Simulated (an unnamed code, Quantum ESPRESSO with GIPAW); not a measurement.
# 35Cl assignment in SbS2NCl6

The values are calculated: DFT, PBE, plane-wave PAW (pslibrary 1.0.0 recipes), scalar-relativistic, GIPAW shieldings (Quantum ESPRESSO with GIPAW, a patched development version); field gradients by the unnamed code. Shieldings are without the macroscopic shape term, which is common to all sites.

```
CELL_PARAMETERS angstrom
-3.53500 3.98800 4.64950
3.53500 -3.98800 4.64950
3.53500 3.98800 -4.64950
ATOMIC_POSITIONS crystal
Sb 0.00000 0.00000 0.00000
Cl 0.82220 0.06110 0.23890
Cl 0.17780 0.41670 0.23890
Cl 0.82220 0.58330 0.76110
Cl 0.17780 0.93890 0.76110
Cl 0.70530 0.00000 0.70530
Cl 0.29470 0.00000 0.29470
S 0.31660 0.50000 0.81660
S 0.68340 0.50000 0.18340
N 0.50000 0.50000 0.00000
```

The cell is an entry of the Crystallography Open Database; it need not be the form that is stable at ambient conditions.

The Cl sites:

```
 site  atom no.  atoms in cell  site symmetry  surroundings  bonds (Å)
Cl(1)         2              4              m   bound to Sb      2.364
Cl(2)         6              2            m2m   bound to Sb      2.351
```

The lines, in order of position:

```
line  σ_iso (ppm)  relative area  span (ppm)  skew  |C_Q| (MHz)   η_Q
   A        173.0              2      1101.5  0.89        45.74  0.05
   B        135.3              1      1045.9  0.95        48.18  0.09
```

Simulated spectrum: 35Cl static powder, 23.5 T (98.1 MHz), central transition to second order, lines broadened by 687 ppm; the axis counts ppm from the isotropic position of the most shielded site, as −Δσ; rigid lattice, with dipolar and J couplings and satellite transitions left out.

offset (ppm), intensity and a bar:
```
    16460       0.00 
    15137       0.00 
    13815       0.00 
    12493       0.07 ##
    11272       0.37 ###########
    10154       0.91 ###########################
     9950       0.86 ##########################
     8628       0.50 ###############
     7408       0.40 ############
     6085       0.35 ##########
     4763       0.32 #########
     3543       0.29 #########
     2220       0.27 ########
      898       0.26 ########
     -424       0.27 ########
    -1644       0.34 ##########
    -2967       0.34 ##########
    -4289       0.34 ##########
    -5509       0.34 ##########
    -6832       0.35 ##########
    -8154       0.35 ###########
    -9374       0.36 ###########
   -10697       0.39 ############
   -12019       0.42 #############
   -13341       0.46 ##############
   -14561       0.52 ################
   -15884       0.63 ###################
   -17206       0.97 #############################
   -17409       1.00 ##############################
   -18426       0.86 ##########################
   -19749       0.28 ########
   -21071       0.19 ######
   -22291       0.04 #
   -23613       0.00 
   -24936       0.00 
   -26156       0.00
```

Most prominent maxima (ppm: height): 10154: 0.91, -17409: 1.00.

Q: Assign the lines to the sites.

By the calculation: A is Cl(1) (bound to Sb); B is Cl(2) (bound to Sb). The areas settle A and B, whose multiplicities are unique.

Wall times in the study that this comes from, which may hold more runs than are used here (PBE, SbS2NCl6, 10 atoms), on shared hosts:

| program | run | k-mesh | cutoff | hardware | runs | wall time |
| --- | --- | --- | --- | --- | --- | --- |
| unnamed code | SCF and fields at the nuclei | 3×3×3 | 420 eV | 4 threads of Arm Neoverse V2 | 1 | 2 s |

Each time is that of one step. Some steps read the files of earlier runs, which need not all be listed here.

[Banner, clock, file and message-heading lines were taken out of the pw.x and gipaw.x logs.]

[Logs are printed without paths, hosts, clocks, repeated set-up lines and the standing remarks that a program may print on its own settings, such as how far it seeks lower states.]

[Hosts, paths, dates, database ids (printed as entryN), source tags and the programs' standing remarks are cut or masked in the printed files.]

[This study's Quantum ESPRESSO runs used a patched development version (8.0dev).]
